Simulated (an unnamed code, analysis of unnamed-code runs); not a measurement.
**Charge state 0 of Zn_Li in Li2ZnCl4 (Fd-3m)**

Aim: the structure, spin and electronic states of Zn_Li in Li2ZnCl4 (Fd-3m) with charge 0. The model is a cell of 56 host atoms with 1 Li taken out and 1 Zn put in.

Main program and level: unnamed code; plane-wave PAW DFT, PBEsol; relaxation and single points of a defect supercell.

## (1) Starting point

The cell holds 56 atoms: 15 Li, 9 Zn and 32 Cl. Cell: a = 10.232 Å, b = 10.232 Å, c = 10.232 Å, α = 90.0°, β = 90.0°, γ = 90.0°. It derives from Li2ZnCl4 (space group Fd-3m). Nearest the centre at fractional (0.625, 0.625, 0.625): Zn12 at 0.00 Å, Cl26 at 2.52 Å, Cl51 at 2.52 Å, Cl48 at 2.52 Å, Cl56 at 2.52 Å, Cl40 at 2.52 Å, Cl44 at 2.52 Å, Li1 at 3.62 Å.

Known beforehand: the electronic dielectric constant, 3.24, and the static one, 8.04, from a response run on this crystal (DFPT, PBEsol) at that run's own cell.

The cell's shortest repeat is 10.2 Å.

The total moment is held at 1 μB.

## (2) Geometry, PBEsol

Each atom starts 0.05 Å or so off its site in a random direction: a symmetric start keeps its symmetry, and would miss off-centre moves and Jahn–Teller distortions. Forces are taken at the zone centre alone. The electron count is odd, so at least one spin is unpaired; this run locks the moment at 1 μB.

q0_M1.relax_smeared/input.yaml reads:

```yaml
crystal:
  lattice:
    - [10.23227833, 0.0, 0.0]
    - [0.0, 10.23227833, 0.0]
    - [0.0, 0.0, 10.23227833]
  atoms:
    - { symbol: Li, position: [0.375, 0.375, 0.625] }
    - { symbol: Li, position: [0.375, 0.875, 0.125] }
    - { symbol: Li, position: [0.875, 0.375, 0.125] }
    - { symbol: Li, position: [0.875, 0.875, 0.625] }
    - { symbol: Li, position: [0.375, 0.125, 0.875] }
    - { symbol: Li, position: [0.375, 0.625, 0.375] }
    - { symbol: Li, position: [0.875, 0.125, 0.375] }
    - { symbol: Li, position: [0.875, 0.625, 0.875] }
    - { symbol: Li, position: [0.125, 0.125, 0.625] }
    - { symbol: Li, position: [0.125, 0.625, 0.125] }
    - { symbol: Li, position: [0.625, 0.125, 0.125] }
    - { symbol: Li, position: [0.625, 0.625, 0.625] }
    - { symbol: Li, position: [0.125, 0.375, 0.875] }
    - { symbol: Li, position: [0.125, 0.875, 0.375] }
    - { symbol: Li, position: [0.625, 0.375, 0.375] }
    - { symbol: Li, position: [0.625, 0.875, 0.875] }
    - { symbol: Zn, position: [0.0, 0.0, 0.0] }
    - { symbol: Zn, position: [0.0, 0.5, 0.5] }
    - { symbol: Zn, position: [0.5, 0.0, 0.5] }
    - { symbol: Zn, position: [0.5, 0.5, 0.0] }
    - { symbol: Zn, position: [0.25, 0.25, 0.25] }
    - { symbol: Zn, position: [0.25, 0.75, 0.75] }
    - { symbol: Zn, position: [0.75, 0.25, 0.75] }
    - { symbol: Zn, position: [0.75, 0.75, 0.25] }
    - { symbol: Cl, position: [0.37837204, 0.12162796, 0.12162796] }
    - { symbol: Cl, position: [0.37837204, 0.62162796, 0.62162796] }
    - { symbol: Cl, position: [0.87837204, 0.12162796, 0.62162796] }
    - { symbol: Cl, position: [0.87837204, 0.62162796, 0.12162796] }
    - { symbol: Cl, position: [0.37162796, 0.37162796, 0.87162796] }
    - { symbol: Cl, position: [0.37162796, 0.87162796, 0.37162796] }
    - { symbol: Cl, position: [0.87162796, 0.37162796, 0.37162796] }
    - { symbol: Cl, position: [0.87162796, 0.87162796, 0.87162796] }
    - { symbol: Cl, position: [0.37837204, 0.37837204, 0.37837204] }
    - { symbol: Cl, position: [0.37837204, 0.87837204, 0.87837204] }
    - { symbol: Cl, position: [0.87837204, 0.37837204, 0.87837204] }
    - { symbol: Cl, position: [0.87837204, 0.87837204, 0.37837204] }
    - { symbol: Cl, position: [0.37162796, 0.12837204, 0.62837204] }
    - { symbol: Cl, position: [0.37162796, 0.62837204, 0.12837204] }
    - { symbol: Cl, position: [0.87162796, 0.12837204, 0.12837204] }
    - { symbol: Cl, position: [0.87162796, 0.62837204, 0.62837204] }
    - { symbol: Cl, position: [0.12837204, 0.37162796, 0.62837204] }
    - { symbol: Cl, position: [0.12837204, 0.87162796, 0.12837204] }
    - { symbol: Cl, position: [0.62837204, 0.37162796, 0.12837204] }
    - { symbol: Cl, position: [0.62837204, 0.87162796, 0.62837204] }
    - { symbol: Cl, position: [0.12837204, 0.12837204, 0.87162796] }
    - { symbol: Cl, position: [0.12837204, 0.62837204, 0.37162796] }
    - { symbol: Cl, position: [0.62837204, 0.12837204, 0.37162796] }
    - { symbol: Cl, position: [0.62837204, 0.62837204, 0.87162796] }
    - { symbol: Cl, position: [0.12162796, 0.37837204, 0.12162796] }
    - { symbol: Cl, position: [0.12162796, 0.87837204, 0.62162796] }
    - { symbol: Cl, position: [0.62162796, 0.37837204, 0.62162796] }
    - { symbol: Cl, position: [0.62162796, 0.87837204, 0.12162796] }
    - { symbol: Cl, position: [0.12162796, 0.12162796, 0.37837204] }
    - { symbol: Cl, position: [0.12162796, 0.62162796, 0.87837204] }
    - { symbol: Cl, position: [0.62162796, 0.12162796, 0.87837204] }
    - { symbol: Cl, position: [0.62162796, 0.62162796, 0.37837204] }
  supercell: [1, 1, 1]
  defects: [{ substitution: { at: 11, symbol: Zn } }]
basis:
  ecutwfc: 420
  xc_grid: 2
hamiltonian:
  xc: pbesol
  pseudopotentials: { kind: paw, paw: { folder: soft_1 }, xc_functional: pbe }
kpoints:
  mp_grid: { grid: [1, 1, 1] }
magnetization:
  spin_polarized: true
  initial_magnetization: 1
  spin_locking: { lock_magnetization: hard }
scf:
  occupations: { method: fermi_dirac, width: 0.01 }
  max_iter: 100
output:
  forces: true
  charged_corrections: { epsilon: 3.24, static_epsilon: 8.04 }
relax:
  f_tol: 0.01
  max_steps: 80
  random_displacement: { amplitude: 0.05, seed: 1090 }
checkpoint:
  write: "../q0_M1.relax_smeared.run"
  compress: false
  write_wavefunctions: true
  write_every: 100000
```

Launch:

```
dft run input.yaml --threads 4 --pin off --max-ram 7536MiB --backend cpu --events-out ev --progress --plain --runs-dir out
```

Numbers of over 12 decimals in the logs are rounded to 6 here.

What it wrote:

```text
[... repeated set-up lines and file paths are left out, and long positions are rounded to six places ...]
Engine: dft, aarch64-unknown-linux-gnu
Pseudopotentials: kind: paw
Pseudopotential: Li, paw, valence charge 3, recommended cutoff 420 eV (normal), soft_1/Li.paw
Pseudopotential: Zn, paw, valence charge 12, recommended cutoff 420 eV (normal), soft_1/Zn.paw
Pseudopotential: Cl, paw, valence charge 7, recommended cutoff 420 eV (normal), soft_1/Cl.paw
Functional definition: PBEsol
  exchange = pbesol_x
  correlation = pbesol_c
Crystal: 56 atoms, lattice volume = 1071.315 Å³
Basis set: ecut = 420 eV, 20863 PW (Γ), exchange–correlation on 144×144×144 points (8 copies of the dense FFT grid, shifted against one another)
Bands: 245, of which v1, the nominal top of the filled ones, is band 189 counted from 1 (188 counted from 0)
Symmetry: 1 space group operations
k-points: 1
Non-local potential: Li, projectors of the file, l = 0: 3, l = 1: 2, l = 2: 1
Non-local potential: Zn, projectors of the file, l = 0: 2, l = 1: 2, l = 2: 3, l = 3: 1
Non-local potential: Cl, projectors of the file, l = 0: 2, l = 1: 2, l = 2: 1
PAW form: soft (Blöchl's): semilocal exchange-correlation on the pseudo side does not see the compensation charge
PAW frozen core: Zn, regenerated for the run's functional, and the local potential with it (the file was generated under x = pbe(κ = 0.804, μ = 0.219515), c = pbe(β = 0.066725))
PAW frozen core: Cl, regenerated for the run's functional, and the local potential with it (the file was generated under x = pbe(κ = 0.804, μ = 0.219515), c = pbe(β = 0.066725))
PAW one-centre angular grid: Li, 110 points (default); XC on 64 Gauss nodes
PAW one-centre angular grid: Zn, 590 points (default); XC on 64 Gauss nodes
PAW one-centre angular grid: Cl, 110 points (default); XC on 64 Gauss nodes
Initial density: superposition of atomic densities (chi_scale 0.1, normalization cell, long waves kept (reshape's long-wave potential 0.29 eV rms))
Starting moments: Σ|m| = 1 μB on 56 of 56 sites
Initial wavefunctions: pseudopotential atomic-orbital guess
Functional: x = pbesol(κ = 0.804, μ = 0.123457), c = pbesol(β = 0.046)
SCF iter   1: F=—  HF=-66618.912067 eV  |F-HF|=—  |Δ(HF+E_count)|=         —  Δρ=4.39e-2 (↑4.26e-2 ↓4.39e-2)  dr2=5.12e1  dr2_m=3.99e-2  M=1.000 μB ∫|m|=1.007 μB  β_m=0.30  ethr=3.10e-3  ⟨swp⟩=7.0  Hψ=2478  notcnv=0  defer=82
preconditioner: auto → Resta (q_TF=auto, 2.292 Å⁻¹)  ε∞=3.4  [insulator: Δε(μ)=0.669 eV  Ē_g=13.706 eV  σ=0.010 eV  W_gap=1.00  n_scr=202 (ndim 8)  ℏωp=21.1 eV  f_vac=0.000  D(μ)=0.00/eV (n_scr^D=0)  ε∞_Penn≈3.4]
spin=Collinear: Resta preconditioning applied to the charge; magnetization (m = ρ↑ − ρ↓) channel mixes plain (no charge-response kernel on spin).
SCF iter   2: F=—  HF=-66604.501746 eV  |F-HF|=—  |Δ(HF+E_count)|=    1.44e1  Δρ=2.01e-2 (↑1.90e-2 ↓2.01e-2)  dr2=1.23e1  dr2_m=1.69e-2  M=1.000 μB ∫|m|=1.010 μB  β_m=0.41  ethr=3.10e-3  ⟨swp⟩=3.0  Hψ=881  notcnv=0  defer=96
SCF iter   3: F=—  HF=-66600.390638 eV  |F-HF|=—  |Δ(HF+E_count)|=    4.11e0  Δρ=4.98e-3 (↑4.41e-3 ↓4.98e-3)  dr2=1.10e0  dr2_m=3.21e-3  M=1.000 μB ∫|m|=1.030 μB  β_m=0.54  ethr=3.10e-3  ⟨swp⟩=2.5  Hψ=701  notcnv=0  defer=96
SCF iter   4: F=—  HF=-66600.302080 eV  |F-HF|=—  |Δ(HF+E_count)|=   8.86e-2  Δρ=2.00e-3 (↑2.00e-3 ↓1.92e-3)  dr2=1.52e-1  dr2_m=4.45e-4  M=1.000 μB ∫|m|=1.051 μB  β_m=0.77  ethr=2.91e-4  ⟨swp⟩=3.0  Hψ=881  notcnv=0  defer=96
SCF iter   5: F=—  HF=-66600.435855 eV  |F-HF|=—  |Δ(HF+E_count)|=   1.34e-1  Δρ=9.92e-4 (↑9.92e-4 ↓9.29e-4)  dr2=2.44e-2  dr2_m=4.57e-5  M=1.000 μB ∫|m|=1.065 μB  β_m=0.77  ethr=4.04e-5  ⟨swp⟩=3.0  Hψ=711  notcnv=0  defer=96
SCF iter   6: F=—  HF=-66600.433529 eV  |F-HF|=—  |Δ(HF+E_count)|=   2.33e-3  Δρ=4.20e-4 (↑4.20e-4 ↓4.15e-4)  dr2=4.38e-3  dr2_m=4.36e-6  M=1.000 μB ∫|m|=1.066 μB  β_m=0.64  ethr=6.47e-6  ⟨swp⟩=3.0  Hψ=784  notcnv=0  defer=96
SCF iter   7: F=—  HF=-66600.432310 eV  |F-HF|=—  |Δ(HF+E_count)|=   1.22e-3  Δρ=2.03e-4 (↑2.03e-4 ↓1.96e-4)  dr2=9.18e-4  dr2_m=3.08e-7  M=1.000 μB ∫|m|=1.066 μB  β_m=0.82  ethr=1.16e-6  ⟨swp⟩=2.0  Hψ=779  notcnv=0  defer=96
SCF iter   8: F=—  HF=-66600.433436 eV  |F-HF|=—  |Δ(HF+E_count)|=   1.13e-3  Δρ=2.87e-5 (↑2.86e-5 ↓2.87e-5)  dr2=3.19e-5  dr2_m=2.00e-8  M=1.000 μB ∫|m|=1.066 μB  β_m=0.83  ethr=2.44e-7  ⟨swp⟩=2.0  Hψ=651  notcnv=0  defer=96
SCF iter   9: F=—  HF=-66600.433476 eV  |F-HF|=—  |Δ(HF+E_count)|=   4.02e-5  Δρ=1.13e-5 (↑1.13e-5 ↓1.11e-5)  dr2=3.93e-6  dr2_m=9.70e-9  M=1.000 μB ∫|m|=1.066 μB  β_m=0.82  ethr=8.47e-9  ⟨swp⟩=2.0  Hψ=741  notcnv=0  defer=96
SCF iter  10: F=-66600.433476 eV  HF=-66600.433478 eV  |F-HF|=1.99e-6  |Δ(HF+E_count)|=   2.35e-6  Δρ=8.54e-6 (↑8.54e-6 ↓8.12e-6)  dr2=1.74e-6  dr2_m=3.23e-9  M=1.000 μB ∫|m|=1.066 μB  ethr=6.63e-10  ⟨swp⟩=4.5  Hψ=1442  notcnv=0
SCF 1 converged in 10 iterations: F = -66600.433476 eV  dr2 = 1.74e-6
  greatest PAW one-centre occupation: 1.000 electrons in one spin orbital (limit 2), on the Li atom at site 14 (counted from 0), in its partial waves of l = 0
relax step   1: F+E_penalty+E_count = -66600.43347622 eV  Δ(F+E_penalty+E_count) = +0.000e0 eV  max|allowed force component| = 5.529e-1 eV/Å  Δτ_max = 0.0000 Å  (10 SCF iters, dr2 threshold 2.50e-6 eV, accepted)
[... the SCF cycles and remarks between the steps are left out from here to the last step ...]
relax step   2: F+E_penalty+E_count = -66600.65579804 eV  Δ(F+E_penalty+E_count) = -2.223e-1 eV  max|allowed force component| = 3.677e-1 eV/Å  Δτ_max = 0.0724 Å  (6 SCF iters, dr2 threshold 1.91e-5 eV, accepted)
relax step   3: F+E_penalty+E_count = -66600.75289193 eV  Δ(F+E_penalty+E_count) = -9.709e-2 eV  max|allowed force component| = 4.269e-2 eV/Å  Δτ_max = 0.0627 Å  (7 SCF iters, dr2 threshold 8.45e-6 eV, accepted)
relax step   4: F+E_penalty+E_count = -66600.75528293 eV  Δ(F+E_penalty+E_count) = -2.391e-3 eV  max|allowed force component| = 1.269e-2 eV/Å  Δτ_max = 0.0176 Å  (8 SCF iters, dr2 threshold 1.14e-7 eV, accepted)
SCF iter   1: F=—  HF=-66600.754775 eV  |F-HF|=—  |Δ(HF+E_count)|=         —  Δρ=1.16e-4 (↑1.10e-4 ↓1.16e-4)  dr2=3.57e-4  dr2_m=2.74e-6  M=1.000 μB ∫|m|=1.072 μB  β_m=0.30  ethr=1.10e-6  ⟨swp⟩=5.5  Hψ=1264  notcnv=0  defer=96
SCF iter   2: F=—  HF=-66600.754708 eV  |F-HF|=—  |Δ(HF+E_count)|=   6.75e-5  Δρ=8.23e-5 (↑7.78e-5 ↓8.23e-5)  dr2=1.71e-4  dr2_m=1.31e-6  M=1.000 μB ∫|m|=1.072 μB  β_m=0.63  ethr=9.47e-8  ⟨swp⟩=1.5  Hψ=565  notcnv=0  defer=96
SCF iter   3: F=—  HF=-66600.754657 eV  |F-HF|=—  |Δ(HF+E_count)|=   5.06e-5  Δρ=1.39e-5 (↑1.25e-5 ↓1.39e-5)  dr2=6.82e-6  dr2_m=2.55e-8  M=1.000 μB ∫|m|=1.072 μB  β_m=0.59  ethr=4.54e-8  ⟨swp⟩=2.0  Hψ=677  notcnv=0  defer=96
SCF iter   4: F=—  HF=-66600.755595 eV  |F-HF|=—  |Δ(HF+E_count)|=   9.38e-4  Δρ=6.71e-6 (↑6.71e-6 ↓6.24e-6)  dr2=1.65e-6  dr2_m=1.20e-8  M=1.000 μB ∫|m|=1.072 μB  β_m=0.77  ethr=1.81e-9  ⟨swp⟩=2.0  Hψ=676  notcnv=0  defer=96
SCF iter   5: F=—  HF=-66600.755595 eV  |F-HF|=—  |Δ(HF+E_count)|=   1.37e-8  Δρ=3.51e-6 (↑3.43e-6 ↓3.51e-6)  dr2=5.99e-7  dr2_m=7.29e-10  M=1.000 μB ∫|m|=1.072 μB  β_m=0.66  ethr=4.37e-10  ⟨swp⟩=2.5  Hψ=740  notcnv=0  defer=96
SCF iter   6: F=-66600.755595 eV  HF=-66600.755595 eV  |F-HF|=4.76e-8  |Δ(HF+E_count)|=   1.71e-7  Δρ=1.16e-6 (↑1.16e-6 ↓1.13e-6)  dr2=8.07e-8  dr2_m=7.49e-11  M=1.000 μB ∫|m|=1.072 μB  ethr=2.65e-11  ⟨swp⟩=2.0  Hψ=1522  notcnv=0
SCF 5 converged in 6 iterations: F = -66600.755595 eV  dr2 = 8.07e-8
relax step   5: F+E_penalty+E_count = -66600.75559470 eV  Δ(F+E_penalty+E_count) = -3.118e-4 eV  max|allowed force component| = 2.847e-3 eV/Å  Δτ_max = 0.0031 Å  (6 SCF iters, accepted)
NSCF: frozen V_eff on 1 k-points
the band table was solved once a step of the walk had ended and its energy, with any forces and stress, was formed, with the checks that follow a solve (2559 applications of the Hamiltonian). They found nothing against the state; [...]
SCF converged after 6 iterations
Stability checked in part: among states of this total moment the steps that led to this state did not find it unstable. No probe was made; neither looks for a lower state of another moment (fixed_total_moment; see scf.lower_state_search)
Magnetization: 1.0000 μB (189.0000 up, 188.0000 down)
Absolute magnetization: 1.0883 μB (∫|ρ↑−ρ↓|, with the PAW one-centre terms)
Spin contamination: 0.0006 ħ² per cell (⟨S²⟩ above its minimum at these occupations)
Per-site moments (μB) at R_I (Å): [(0.0011657, 1.023084), (0.00105388, 1.035339), (0.00105399, 1.035302), [... 53 left out ...]
Free energy (F): -66600.755595 eV
Harris-Foulkes:  -66600.755595 eV  (|F-HF|=4.76e-8)
Internal energy: -66600.755595 eV  (E = F + TS)
E sigma→0 (E₀):  -66600.755595 eV
Fermi energy:    6.050799 (↑ 6.234748, ↓ 4.207095) eV
--- Per-component energies (eV) ---
  E_band       = -2000.122932
  E_kinetic    = 6460.372264
  E_local      = -30218.288173  (includes V_loc(G=0)·N_el)
  E_nonlocal   = 8137.919298
  E_hartree    = 11059.934425
  E_xc         = -4237.208298
  E_vxc        = -4348.770125  (∫ρ·V_xc dr)
  E_paw        = -37628.817652  (= ΣΔE_a)
  E_vpaw       = -4151.227420  (= ΣTr[D̂ρ^β])
  E_aug_tail   = 0.005087  (compensation charges beyond the density's cutoff)
  E_ewald      = -20184.358578
  E_core_change = 9.686033  (= ΣΔE_core)
  E_smearing   = -0.000000  (= −TS)
  E_closure    = 0.000000  (closes the sum)
  Σ components = -66600.755595   (vs F -66600.755595, Δ=0.00e0)
--- Forces (eV/Å), atoms counted from 1 ---
  atom   1  Li     0.00171145     0.00187351    -0.00007365
  atom   2  Li    -0.00028124     0.00015668     0.00011983
  [... 3 atoms left out ...]
  atom   6  Li     0.00201235     0.00009516     0.00200276
  [... 5 atoms left out ...]
  atom  12  Zn     0.00000486    -0.00040489     0.00002974
  [... 2 atoms left out ...]
  atom  15  Li    -0.00014424     0.00194864     0.00182530
  [... 10 atoms left out ...]
  atom  26  Cl     0.00266489     0.00035085     0.00020922
  [... 13 atoms left out ...]
  atom  40  Cl    -0.00280861    -0.00023652    -0.00020562
  [... 3 atoms left out ...]
  atom  44  Cl    -0.00035614    -0.00284691    -0.00041687
  [... 3 atoms left out ...]
  atom  48  Cl    -0.00023698    -0.00036991    -0.00258594
  [... 2 atoms left out ...]
  atom  51  Cl     0.00038625     0.00235305     0.00044469
  [... 4 atoms left out ...]
  atom  56  Cl     0.00032390     0.00048390     0.00267620
  max |Σ_I F_I| component: 2.67e-5 eV/Å
--- Band table (eV) ---
  k-point 0 ↑: bands = ["-40.5596", "-40.5596", "-40.5589", "-40.5589", [... 237 left out ...] "11.9871", "12.0286", "12.0453", "12.0454"]
  k-point 0 ↓: bands = ["-40.5580", "-40.5580", "-40.5573", "-40.5573", [... 237 left out ...] "12.0246", "12.0445", "12.0620", "12.0621"]
--- Relaxed structure (5 steps of the walk, 5 accepted, 0 SCFs on fresh bases) ---
  F+E_penalty+E_count = -66600.75559470 eV   max|allowed force component| = 2.847e-3 eV/Å
  atoms:
    - { symbol: Li, position: [0.373258, 0.372969, 0.625488] }
    - { symbol: Li, position: [0.373991, 0.876949, 0.125495] }
    [... 3 atoms left out ...]
    - { symbol: Li, position: [0.373214, 0.625283, 0.373126] }
    [... 5 atoms left out ...]
    - { symbol: Zn, position: [0.625584, 0.625386, 0.625490] }
    [... 2 atoms left out ...]
    - { symbol: Li, position: [0.625584, 0.372963, 0.373160] }
    [... 10 atoms left out ...]
    - { symbol: Cl, position: [0.378619, 0.623140, 0.623305] }
    [... 13 atoms left out ...]
    - { symbol: Cl, position: [0.872576, 0.627539, 0.627705] }
    [... 3 atoms left out ...]
    - { symbol: Cl, position: [0.627806, 0.872333, 0.627715] }
    [... 3 atoms left out ...]
    - { symbol: Cl, position: [0.627794, 0.627541, 0.872480] }
    [... 2 atoms left out ...]
    - { symbol: Cl, position: [0.623402, 0.378383, 0.623307] }
    [... 4 atoms left out ...]
    - { symbol: Cl, position: [0.623394, 0.623135, 0.378524] }
```

Elapsed: 62 s, on 4 threads of Arm Neoverse V1, shared host; peak memory 1.7 GiB; 4 min of CPU time.

The steps of the relaxation:

| step | energy less that of the first step (eV) | largest force component (eV/Å) |
| --- | --- | --- |
| 1 | 0.0000 | 0.5529 |
| 2 | -0.2223 | 0.3677 |
| 3 | -0.3194 | 0.0427 |
| 4 | -0.3218 | 0.0127 |
| 5 | -0.3221 | 0.0028 |

The atoms that moved most (Å, from the sites as typed, ahead of the random displacement, the mean shift of all atoms taken out):

| atom | dx | dy | dz | length |
| --- | --- | --- | --- | --- |
| Zn22 | -0.056 | 0.018 | 0.018 | 0.061 |
| Zn24 | 0.018 | 0.018 | -0.056 | 0.061 |
| Zn20 | -0.018 | -0.018 | 0.056 | 0.061 |
| Zn19 | -0.018 | 0.056 | -0.018 | 0.061 |
| Zn18 | 0.056 | -0.018 | -0.018 | 0.061 |
| Zn23 | 0.018 | -0.056 | 0.018 | 0.061 |
| Li6 | -0.024 | -0.001 | -0.024 | 0.034 |
| Li16 | 0.000 | 0.024 | 0.024 | 0.034 |

The largest force component ends at 0.0028 eV/Å, within the tolerance of 0.01 eV/Å. The energy fell by 0.32 eV, counted from the randomly displaced start.

Neighbours of Zn12 at the end:

| atom | distance (Å) |
| --- | --- |
| Cl44 | 2.527 |
| Cl26 | 2.527 |
| Cl56 | 2.527 |
| Cl48 | 2.527 |
| Cl40 | 2.527 |
| Cl51 | 2.528 |
| Li4 | 3.652 |
| Li16 | 3.652 |
| Li8 | 3.652 |
| Li6 | 3.652 |
| Li1 | 3.652 |
| Li15 | 3.652 |

(Continued in part 2 of 2.)

[Logs are printed without paths, hosts, clocks, repeated set-up lines and the standing remarks that a program may print on its own settings, such as how far it seeks lower states.]

[Hosts, paths, dates, database ids (printed as entryN), source tags and the programs' standing remarks are cut or masked in the printed files.]

[A defect's name tells the site on which it was built; relaxed atoms can leave that site.]

[For some hosts the program warned that the k-mesh of the response run may be too coarse for force constants and the static dielectric constant; such warnings are not shown here.]
